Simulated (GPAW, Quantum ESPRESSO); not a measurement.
# Mo L₃ ELNES/XANES of MoP (P-6m2) from DFT

Aim: the near-edge shape at the Mo L₃ edge of MoP (P-6m2), and what the core hole does to it.

Method: X-ray absorption from dipole matrix elements to empty bands, plane-wave PAW PBE, in GPAW 26.7.0.

Most raw output is cut from this account.

### 1. The starting structure

It takes space group P-6m2 (No. 187, hexagonal). Conventional cell: a = 3.223 Å, b = 3.223 Å, c = 3.191 Å, α = 90.00°, β = 90.00°, γ = 120.00°. Nearest to Mo lie 6 P at 2.45 Å. Nearest to P lie 6 Mo at 2.45 Å. Farther neighbours are not listed.

Structure file:

```
Mo P
1.0
     3.22300    0.00000    0.00000
    -1.61150    2.79120    0.00000
     0.00000    0.00000    3.19100
Mo P
1 1
Direct
  0.00000 0.00000 0.00000
  0.33333 0.66667 0.50000
```

### 2. The field without a hole

The ground state comes first: it tells whether the system has a gap, which decides how the excited electron is treated.

Contents of scf.py:

```python
import numpy as np
from ase import Atoms
from ase.parallel import parprint, paropen
from gpaw import GPAW, PW, FermiDirac, Mixer, MixerDif, setup_paths
from gpaw.test import gen
setup_paths.insert(0, '.')
gen('Mo', name='nch2p', xcname='PBE', corehole=(2, 1, 0), write_xml=True)
from gpaw.mpi import world
world.barrier()

atoms = Atoms('MoP',
    cell=[[3.223, 0, 0],
     [-1.6115, 2.79119988, 0],
     [0, 0, 3.191]],
    scaled_positions=[[0, 0, 0],
     [0.33333333, 0.66666667, 0.5]],
    pbc=True)
atoms.calc = calc = GPAW(legacy_gpaw=True, mode=PW(500, force_complex_dtype=True), xc='PBE', setups={0: 'nch2p'},
    kpts={'size': (9, 9, 8), 'gamma': True}, occupations=FermiDirac(0.05),
    charge=0, mixer=Mixer(0.1, 5, 50), maxiter=150,
    convergence={'density': 0.0001, 'eigenstates': 1e-6}, txt='scf.txt')
energy = atoms.get_potential_energy() + calc.get_reference_energy()
ef = calc.get_fermi_level()
out = dict(energy=energy, fermi=ef, forces=atoms.get_forces().tolist())
parprint(f'all-electron energy {energy:.4f} eV, Fermi level {ef:.4f} eV')
ev = np.array([[calc.get_eigenvalues(k, s) for k in range(len(calc.get_ibz_k_points()))] for s in range(calc.get_number_of_spins())])
out['homo'], out['lumo'], out['counts'] = ev[ev < ef].max(), ev[ev > ef].min(), sorted(set((ev < ef).sum((0, 2)).tolist()))
out['filled'] = (ev[:, 0] < ef).sum(1).tolist()
import json
with paropen('out.json', 'w') as f:
    json.dump(out, f)
```

Command:

```bash
OMP_NUM_THREADS=1 mpirun -n 4 gpaw python scf.py
```

The mesh shows no gap, so the system is treated as a metal and the core electron is put at the Fermi level (neutral cell).

### 3. Spectrum without a core hole, Mo atom 1

This cheap baseline ignores the attraction of the hole: it shows the absorber's empty states as they are in the ground state. The data set with a hole of occupation 0 only carries the core orbital.

The absorber has 6 P at 2.45 Å (trigonal prismatic, site symmetry -6m2).

Contents of xas.py:

```python
import numpy as np
from ase import Atoms
from ase.parallel import parprint, paropen
from gpaw import GPAW, PW, FermiDirac, Mixer, MixerDif, setup_paths
from gpaw.test import gen
setup_paths.insert(0, '.')
gen('Mo', name='nch2p', xcname='PBE', corehole=(2, 1, 0), write_xml=True)
from gpaw.mpi import world
world.barrier()

atoms = Atoms('MoP',
    cell=[[3.223, 0, 0],
     [-1.6115, 2.79119988, 0],
     [0, 0, 3.191]],
    scaled_positions=[[0, 0, 0],
     [0.33333333, 0.66666667, 0.5]],
    pbc=True)
atoms.calc = calc = GPAW(legacy_gpaw=True, mode=PW(500, force_complex_dtype=True), xc='PBE', setups={0: 'nch2p'},
    kpts={'size': (12, 12, 11), 'gamma': True}, occupations=FermiDirac(0.1),
    charge=0, mixer=Mixer(0.1, 5, 50), maxiter=150,
    convergence={'density': 0.0001, 'eigenstates': 1e-6}, txt='scf.txt')
energy = atoms.get_potential_energy() + calc.get_reference_energy()
ef = calc.get_fermi_level()
out = dict(energy=energy, fermi=ef, forces=atoms.get_forces().tolist())
parprint(f'all-electron energy {energy:.4f} eV, Fermi level {ef:.4f} eV')
ev = np.array([[calc.get_eigenvalues(k, s) for k in range(len(calc.get_ibz_k_points()))] for s in range(calc.get_number_of_spins())])
out['homo'], out['lumo'], out['counts'] = ev[ev < ef].max(), ev[ev > ef].min(), sorted(set((ev < ef).sum((0, 2)).tolist()))
out['filled'] = (ev[:, 0] < ef).sum(1).tolist()

from ase.units import Ha
from gpaw.xas import dipole_matrix_elements
nb = int(calc.get_number_of_electrons() / 2) + 25
top = nb
nscf = calc.fixed_density(kpts={'size': (11, 11, 10), 'gamma': True},
    convergence={'eigenstates': 1.0}, txt='nscf.txt')
nscf.diagonalize_full_hamiltonian(nbands=nb)
cell = atoms.cell.array
ops = [cell.T @ U.T @ np.linalg.inv(cell.T) for U in nscf.wfs.kd.symmetry.op_scc]
E = np.arange(-25, 34, 0.1)
fwhm = np.interp(E, [4, 25], [1.78, 3.5])
Y, X, zero, highest = 0, 0, 1e9, 1e9
for spin in range(nscf.get_number_of_spins()):
    wfs = nscf.wfs
    A = dipole_matrix_elements(wfs.setups[0])
    eps = np.zeros((wfs.kd.nibzkpts, nb))
    d = np.zeros((3, A.shape[1], wfs.kd.nibzkpts, nb), complex)
    for kpt in wfs.kpt_u:
        if kpt.s == spin and 0 in kpt.P_ani:
            eps[kpt.k] = kpt.eps_n * Ha
            d[:, :, kpt.k] = (kpt.weight * wfs.nspins / 2) ** 0.5 * np.inner(A, kpt.P_ani[0])
    world.sum(eps)
    world.sum(d)
    T = np.einsum('amkn,bmkn->abkn', d, d.conj()).real
    T = sum(np.einsum('ai,ijkn,bj->abkn', R, T, R) for R in ops) / len(ops)
    empty = eps > ef
    zero, highest = min(zero, eps[empty].min()), min(highest, eps[:, top - 1].min())
    lines = [(eps, T, empty)] if spin == 0 else lines + [(eps, T, empty)]
for eps, T, empty in lines:
    f = np.einsum('aakn->akn', T).reshape(3, -1)
    x = eps.ravel() - zero
    w = np.interp(x, E, fwhm) / 2.35482
    g = np.exp(-0.5 * ((E[:, None] - x) / w) ** 2) / (w * (2 * np.pi) ** 0.5)
    Y = Y + (f * empty.ravel()) @ g.T
    X = X + (f * ~empty.ravel()) @ g.T
out.update(E=E.round(2).tolist(), xas=Y.tolist(), xes=X.tolist(), zero=zero, valid=highest - zero, nk=len(eps), nb=nb)
for i in range(0, len(E), 10):
    parprint(f'{E[i]:7.2f}', *(f'{v:10.3e}' for v in Y[:, i]))
import json
with paropen('out.json', 'w') as f:
    json.dump(out, f)
```

Command:

```bash
OMP_NUM_THREADS=1 mpirun -n 4 gpaw python xas.py
```

The Mo L₃ spectrum, Mo atom 1, no core hole (energy from the lowest empty level; intensity scaled to a mean of 1 over the first 20 eV; polarised curves are means over the symmetry-equivalent atoms):

| E (eV) | isotropic | ε ⊥ c | ε ∥ c |
| --- | --- | --- | --- |
| -2.0 | 0.01 | 0.01 | 0.00 |
| -1.5 | 0.04 | 0.04 | 0.02 |
| -1.0 | 0.14 | 0.16 | 0.09 |
| -0.5 | 0.41 | 0.46 | 0.30 |
| 0.0 | 0.91 | 0.99 | 0.75 |
| 0.5 | 1.67 | 1.72 | 1.56 |
| 1.0 | 2.50 | 2.46 | 2.56 |
| 1.5 | 3.00 | 2.90 | 3.19 |
| 2.0 | 2.97 | 2.88 | 3.16 |
| 2.5 | 2.61 | 2.54 | 2.74 |
| 3.0 | 2.24 | 2.17 | 2.37 |
| 3.5 | 1.95 | 1.88 | 2.08 |
| 4.0 | 1.68 | 1.63 | 1.79 |
| 4.5 | 1.44 | 1.40 | 1.52 |
| 5.0 | 1.22 | 1.17 | 1.31 |
| 5.5 | 1.01 | 0.96 | 1.12 |
| 6.0 | 0.84 | 0.79 | 0.93 |
| 6.5 | 0.71 | 0.69 | 0.75 |
| 7.0 | 0.64 | 0.65 | 0.63 |
| 7.5 | 0.63 | 0.66 | 0.57 |
| 8.0 | 0.66 | 0.71 | 0.57 |
| 8.5 | 0.71 | 0.76 | 0.60 |
| 9.0 | 0.75 | 0.80 | 0.65 |
| 9.5 | 0.78 | 0.82 | 0.71 |
| 10.0 | 0.80 | 0.81 | 0.78 |
| 10.5 | 0.81 | 0.80 | 0.83 |
| 11.0 | 0.81 | 0.78 | 0.86 |
| 11.5 | 0.77 | 0.74 | 0.83 |
| 12.0 | 0.70 | 0.67 | 0.75 |
| 12.5 | 0.62 | 0.60 | 0.65 |
| 13.0 | 0.55 | 0.55 | 0.57 |
| 13.5 | 0.52 | 0.52 | 0.52 |
| 14.0 | 0.53 | 0.53 | 0.51 |
| 14.5 | 0.55 | 0.56 | 0.53 |
| 15.0 | 0.57 | 0.57 | 0.55 |
| 15.5 | 0.56 | 0.57 | 0.55 |
| 16.0 | 0.53 | 0.53 | 0.53 |
| 16.5 | 0.48 | 0.48 | 0.48 |
| 17.0 | 0.43 | 0.42 | 0.44 |
| 17.5 | 0.39 | 0.38 | 0.40 |
| 18.0 | 0.37 | 0.37 | 0.39 |
| 18.5 | 0.37 | 0.37 | 0.38 |
| 19.0 | 0.39 | 0.39 | 0.39 |
| 19.5 | 0.41 | 0.42 | 0.40 |
| 20.0 | 0.44 | 0.46 | 0.42 |
| 20.5 | 0.48 | 0.50 | 0.45 |
| 21.0 | 0.52 | 0.53 | 0.48 |
| 21.5 | 0.53 | 0.55 | 0.49 |
| 22.0 | 0.53 | 0.55 | 0.50 |
| 22.5 | 0.51 | 0.53 | 0.48 |
| 23.0 | 0.48 | 0.49 | 0.46 |
| 23.5 | 0.44 | 0.45 | 0.43 |
| 24.0 | 0.41 | 0.42 | 0.41 |
| 24.5 | 0.39 | 0.39 | 0.39 |
| 25.0 | 0.38 | 0.38 | 0.38 |
| 25.5 | 0.37 | 0.37 | 0.38 |
| 26.0 | 0.37 | 0.37 | 0.37 |
| 26.5 | 0.37 | 0.37 | 0.37 |
| 27.0 | 0.38 | 0.38 | 0.38 |
| 27.5 | 0.39 | 0.39 | 0.39 |
| 28.0 | 0.41 | 0.41 | 0.41 |
| 28.5 | 0.43 | 0.43 | 0.43 |
| 29.0 | 0.46 | 0.46 | 0.46 |
| 29.5 | 0.48 | 0.47 | 0.48 |
| 30.0 | 0.49 | 0.49 | 0.49 |
| 30.5 | 0.49 | 0.49 | 0.49 |
| 31.0 | 0.48 | 0.48 | 0.49 |
| 31.5 | 0.47 | 0.47 | 0.47 |
| 32.0 | 0.45 | 0.44 | 0.45 |

Main maxima below 30 eV (height): 1.8 eV (3.05), 10.6 eV (0.81) and 21.8 eV (0.54). At an L edge the dipole rule selects empty d (and weakly s) states on the absorber, and the strong line at the onset measures the empty part of its d band.

The same matrix elements for filled bands give the Mo L₃ emission of Mo atom 1 (ground-state approximation; energy from the lowest empty level, largest value 1):

| E (eV) | emission |
| --- | --- |
| -24.00 | 0.00 |
| -23.25 | 0.00 |
| -22.50 | 0.00 |
| -21.75 | 0.00 |
| -21.00 | 0.00 |
| -20.25 | 0.00 |
| -19.50 | 0.00 |
| -18.75 | 0.00 |
| -18.00 | 0.00 |
| -17.25 | 0.00 |
| -16.50 | 0.00 |
| -15.75 | 0.00 |
| -15.00 | 0.00 |
| -14.25 | 0.00 |
| -13.50 | 0.01 |
| -12.75 | 0.01 |
| -12.00 | 0.03 |
| -11.25 | 0.05 |
| -10.50 | 0.03 |
| -9.75 | 0.01 |
| -9.00 | 0.00 |
| -8.25 | 0.02 |
| -7.50 | 0.08 |
| -6.75 | 0.19 |
| -6.00 | 0.29 |
| -5.25 | 0.39 |
| -4.50 | 0.58 |
| -3.75 | 0.75 |
| -3.00 | 0.86 |
| -2.25 | 0.98 |
| -1.50 | 0.96 |
| -0.75 | 0.77 |
| 0.00 | 0.47 |
| 0.75 | 0.15 |
| 1.50 | 0.02 |
| 2.25 | 0.00 |
| 3.00 | 0.00 |

Emission maxima: -2.0 eV (1.00).

### 4. Reference energy of the supercell

The photon energy needs a difference of total energies, so the cell and mesh of the coming hole run are first run without a hole.

Edit scf.py of step 2 so:

```diff
@@ -10,11 +10,21 @@
 
-atoms = Atoms('MoP',
-    cell=[[3.223, 0, 0],
-     [-1.6115, 2.79119988, 0],
-     [0, 0, 3.191]],
+atoms = Atoms('Mo6P6',
+    cell=[[-4.8345, 2.79119988, 0],
+     [-4.8345, -2.79119988, 0],
+     [0, 0, 6.382]],
     scaled_positions=[[0, 0, 0],
-     [0.33333333, 0.66666667, 0.5]],
+     [0.33333333, 0.33333333, 0],
+     [0, 0, 0.5],
+     [0.66666667, 0.66666667, 0],
+     [0.33333333, 0.33333333, 0.5],
+     [0.66666667, 0.66666667, 0.5],
+     [0.33333333, 0.66666667, 0.25],
+     [0.66666667, 0, 0.25],
+     [0.33333333, 0.66666667, 0.75],
+     [0, 0.33333333, 0.25],
+     [0.66666667, 0, 0.75],
+     [0, 0.33333333, 0.75]],
     pbc=True)
 atoms.calc = calc = GPAW(legacy_gpaw=True, mode=PW(500, force_complex_dtype=True), xc='PBE', setups={0: 'nch2p'},
-    kpts={'size': (9, 9, 8), 'gamma': True}, occupations=FermiDirac(0.05),
+    kpts={'size': (5, 5, 4), 'gamma': True}, occupations=FermiDirac(0.1),
     charge=0, mixer=Mixer(0.1, 5, 50), maxiter=150,
```

Command:

```bash
OMP_NUM_THREADS=1 mpirun -n 4 gpaw python scf.py
```

Reference energy: -716729.654 eV with the cores included.

### 5. Spectrum with XCH, Mo atom 1

The holes are 5.6 Å apart. In GPAW the data set carries the hole's charge, so charge=0 means a charged cell and charge=-1 a neutral one. The excited electron is kept in the cell, where it fills the lowest empty states and screens the hole. After the field has converged, empty bands are computed with the density fixed and the dipole matrix elements are summed.

Edit xas.py of step 3 so:

```diff
@@ -6,3 +6,3 @@
 setup_paths.insert(0, '.')
-gen('Mo', name='nch2p', xcname='PBE', corehole=(2, 1, 0), write_xml=True)
+gen('Mo', name='fch2p', xcname='PBE', corehole=(2, 1, 1), write_xml=True)
 from gpaw.mpi import world
@@ -10,12 +10,22 @@
 
-atoms = Atoms('MoP',
-    cell=[[3.223, 0, 0],
-     [-1.6115, 2.79119988, 0],
-     [0, 0, 3.191]],
+atoms = Atoms('Mo6P6',
+    cell=[[-4.8345, 2.79119988, 0],
+     [-4.8345, -2.79119988, 0],
+     [0, 0, 6.382]],
     scaled_positions=[[0, 0, 0],
-     [0.33333333, 0.66666667, 0.5]],
+     [0.33333333, 0.33333333, 0],
+     [0, 0, 0.5],
+     [0.66666667, 0.66666667, 0],
+     [0.33333333, 0.33333333, 0.5],
+     [0.66666667, 0.66666667, 0.5],
+     [0.33333333, 0.66666667, 0.25],
+     [0.66666667, 0, 0.25],
+     [0.33333333, 0.66666667, 0.75],
+     [0, 0.33333333, 0.25],
+     [0.66666667, 0, 0.75],
+     [0, 0.33333333, 0.75]],
     pbc=True)
-atoms.calc = calc = GPAW(legacy_gpaw=True, mode=PW(500, force_complex_dtype=True), xc='PBE', setups={0: 'nch2p'},
-    kpts={'size': (12, 12, 11), 'gamma': True}, occupations=FermiDirac(0.1),
-    charge=0, mixer=Mixer(0.1, 5, 50), maxiter=150,
+atoms.calc = calc = GPAW(legacy_gpaw=True, mode=PW(500, force_complex_dtype=True), xc='PBE', setups={0: 'fch2p'},
+    kpts={'size': (5, 5, 4), 'gamma': True}, occupations=FermiDirac(0.1),
+    charge=-1, mixer=Mixer(0.1, 5, 50), maxiter=150,
     convergence={'density': 0.0001, 'eigenstates': 1e-6}, txt='scf.txt')
@@ -31,10 +41,9 @@
 from gpaw.xas import dipole_matrix_elements
-nb = int(calc.get_number_of_electrons() / 2) + 25
-top = nb
-nscf = calc.fixed_density(kpts={'size': (11, 11, 10), 'gamma': True},
-    convergence={'eigenstates': 1.0}, txt='nscf.txt')
-nscf.diagonalize_full_hamiltonian(nbands=nb)
+nb = int(calc.get_number_of_electrons() / 2) + 135
+top, nb = nb, nb + 8 + nb // 12
+nscf = calc.fixed_density(kpts={'size': (7, 7, 5), 'gamma': True}, nbands=nb,
+    convergence={'bands': top, 'eigenstates': 1e-5}, maxiter=60, txt='nscf.txt')
 cell = atoms.cell.array
 ops = [cell.T @ U.T @ np.linalg.inv(cell.T) for U in nscf.wfs.kd.symmetry.op_scc]
-E = np.arange(-25, 34, 0.1)
+E = np.arange(-6, 34, 0.1)
 fwhm = np.interp(E, [4, 25], [1.78, 3.5])
```

Command:

```bash
OMP_NUM_THREADS=1 mpirun -n 4 gpaw python xas.py
```

The Mo L₃ spectrum, Mo atom 1, excited-electron core hole (neutral cell) (energy from the lowest empty level; intensity scaled to a mean of 1 over the first 20 eV; polarised curves are means over the symmetry-equivalent atoms):

| E (eV) | isotropic | ε ⊥ c | ε ∥ c |
| --- | --- | --- | --- |
| -2.0 | 0.01 | 0.01 | 0.01 |
| -1.0 | 0.25 | 0.24 | 0.27 |
| 0.0 | 1.80 | 1.70 | 1.99 |
| 1.0 | 3.34 | 3.23 | 3.55 |
| 2.0 | 2.65 | 2.63 | 2.69 |
| 3.0 | 2.04 | 1.93 | 2.27 |
| 4.0 | 1.39 | 1.34 | 1.49 |
| 5.0 | 0.97 | 0.93 | 1.04 |
| 6.0 | 0.67 | 0.66 | 0.70 |
| 7.0 | 0.59 | 0.62 | 0.52 |
| 8.0 | 0.67 | 0.72 | 0.55 |
| 9.0 | 0.76 | 0.81 | 0.67 |
| 10.0 | 0.80 | 0.80 | 0.81 |
| 11.0 | 0.79 | 0.76 | 0.86 |
| 12.0 | 0.66 | 0.64 | 0.71 |
| 13.0 | 0.53 | 0.53 | 0.54 |
| 14.0 | 0.53 | 0.54 | 0.51 |
| 15.0 | 0.57 | 0.58 | 0.55 |
| 16.0 | 0.52 | 0.52 | 0.51 |
| 17.0 | 0.42 | 0.41 | 0.43 |
| 18.0 | 0.39 | 0.38 | 0.40 |
| 19.0 | 0.42 | 0.42 | 0.41 |
| 20.0 | 0.49 | 0.50 | 0.46 |
| 21.0 | 0.56 | 0.58 | 0.52 |
| 22.0 | 0.55 | 0.57 | 0.52 |
| 23.0 | 0.49 | 0.50 | 0.47 |
| 24.0 | 0.42 | 0.43 | 0.42 |
| 25.0 | 0.40 | 0.40 | 0.40 |
| 26.0 | 0.40 | 0.39 | 0.40 |
| 27.0 | 0.41 | 0.41 | 0.41 |
| 28.0 | 0.45 | 0.45 | 0.45 |
| 29.0 | 0.50 | 0.50 | 0.50 |
| 30.0 | 0.52 | 0.52 | 0.53 |
| 31.0 | 0.51 | 0.51 | 0.51 |
| 32.0 | 0.46 | 0.46 | 0.47 |

Main maxima below 30 eV (height): 1.0 eV (3.34), 10.4 eV (0.81) and 21.4 eV (0.57). 

### 6. With and without the hole

Both curves are counted from their own zero, so only the shift of weight within the empty states shows.

| E (eV) | no hole | XCH |
| --- | --- | --- |
| -2.0 | 0.01 | 0.01 |
| -1.0 | 0.14 | 0.25 |
| 0.0 | 0.91 | 1.80 |
| 1.0 | 2.50 | 3.34 |
| 2.0 | 2.97 | 2.65 |
| 3.0 | 2.24 | 2.04 |
| 4.0 | 1.68 | 1.39 |
| 5.0 | 1.22 | 0.97 |
| 6.0 | 0.84 | 0.67 |
| 7.0 | 0.64 | 0.59 |
| 8.0 | 0.66 | 0.67 |
| 9.0 | 0.75 | 0.76 |
| 10.0 | 0.80 | 0.80 |
| 11.0 | 0.81 | 0.79 |
| 12.0 | 0.70 | 0.66 |
| 13.0 | 0.55 | 0.53 |
| 14.0 | 0.53 | 0.53 |
| 15.0 | 0.57 | 0.57 |
| 16.0 | 0.53 | 0.52 |
| 17.0 | 0.43 | 0.42 |
| 18.0 | 0.37 | 0.39 |
| 19.0 | 0.39 | 0.42 |
| 20.0 | 0.44 | 0.49 |
| 21.0 | 0.52 | 0.56 |
| 22.0 | 0.53 | 0.55 |
| 23.0 | 0.48 | 0.49 |
| 24.0 | 0.41 | 0.42 |
| 25.0 | 0.38 | 0.40 |
| 26.0 | 0.37 | 0.40 |
| 27.0 | 0.38 | 0.41 |
| 28.0 | 0.41 | 0.45 |
| 29.0 | 0.46 | 0.50 |
| 30.0 | 0.49 | 0.52 |
| 31.0 | 0.48 | 0.51 |
| 32.0 | 0.45 | 0.46 |

With each curve scaled to its own mean, the area from −2 to 6 eV with the hole is 12.8 against 12.1, and the centre of weight from −1 to 20 eV moves by -0.4 eV (first and strongest maxima below 20 eV: 1.8 eV (3.05) and 10.6 eV (0.81) without the hole, 1.0 eV (3.34) and 10.4 eV (0.81) with it); the shape changes all the same, by 24 % r.m.s.

### 7. Runs not followed above

These runs aren't followed: redraws of a spectrum that repeat one shown, runs with a planted fault or a state judged unsound, or a program's part that gave no sound spectrum.

| program | step | status | elapsed |
| --- | --- | --- | --- |
| Quantum ESPRESSO | ground state | converged | 4.8 s |
| Quantum ESPRESSO | no core hole | converged | 78 s |
| Quantum ESPRESSO | no core hole, redrawn | converged | 24 s |
| Quantum ESPRESSO | supercell ground state | converged | 58 s |
| Quantum ESPRESSO | core-hole potential | converged | 0.77 s |
| Quantum ESPRESSO | supercell with XCH | converged | 98 s |
| Quantum ESPRESSO | spectrum with XCH | timeout | 14 min |
| Quantum ESPRESSO | supercell with XCH | converged | 99 s |
| Quantum ESPRESSO | edge energy | converged | 0 s |

### 8. What came out

```
absorber and edge             : Mo L₃, atom 1 of the ground-state input (counted from 1)
surroundings                  : 6 P at 2.45 Å (trigonal prismatic, site symmetry -6m2)
highest intensity below 24 eV : 1.0 eV above the zero, height 3.34
```

What this shows: The Mo L₃ edge of atom 1, with 6 P at 2.45 Å (trigonal prismatic, site symmetry -6m2), has its highest intensity of the first 24 eV at 1.0 eV above the zero, 3.3 times the mean level of the first 20 eV (Gaussian full width 1.78 eV up to 4 eV, rising linearly to 3.5 eV at 25 eV). With each curve scaled to its own mean, the area from −2 to 6 eV with the hole is 12.8 against 12.1, and the centre of weight from −1 to 20 eV moves by -0.4 eV (first and strongest maxima below 20 eV: 1.8 eV (3.05) and 10.6 eV (0.81) without the hole, 1.0 eV (3.34) and 10.4 eV (0.81) with it); the shape changes all the same, by 24 % r.m.s. At the Mo L₃ edge of atom 1 polarisation matters most near 0.6 eV, where the curves differ by 0.4 on this scale. The same cell was also set up in Quantum ESPRESSO; that part failed, was judged unsound or used a data set known to give false states; its runs are listed without their results. 1 further run of this session is left out of this account as redundant. Only the L₃ part is meant: spin–orbit coupling of the core level isn't computed and the L₂ copy isn't added. The script folds with a Gaussian, whereas the core hole's own line is a Lorentzian, so the onset is too steep and the first peak too high. The holes are only 5.6 Å apart, so the shape is probably not converged with cell size; no larger cell was run here. Lifetime broadening is put in by hand, and intensities beyond about 20 eV depend on it and on the partial waves; weight that the partial waves miss at high energy is lost. The structure is a published determination, not relaxed.

[Logs are printed without paths, hosts, clocks, repeated set-up lines and the standing remarks that a program may print on its own settings, such as how far it seeks lower states.]

[Hosts, paths, dates, database ids (printed as entryN), source tags and the programs' standing remarks are cut or masked in the printed files.]

[Lists of maxima count a maximum above −3 eV only where it reaches 4 % of the highest in the window and stands out from its surroundings by 2 % of it (1.5 % where it reaches 55 %); shoulders and weaker maxima are passed over, and of the rest the first, up to two pre-edge ones and the few strongest are named.]

[This study's Quantum ESPRESSO runs used version 7.5.]
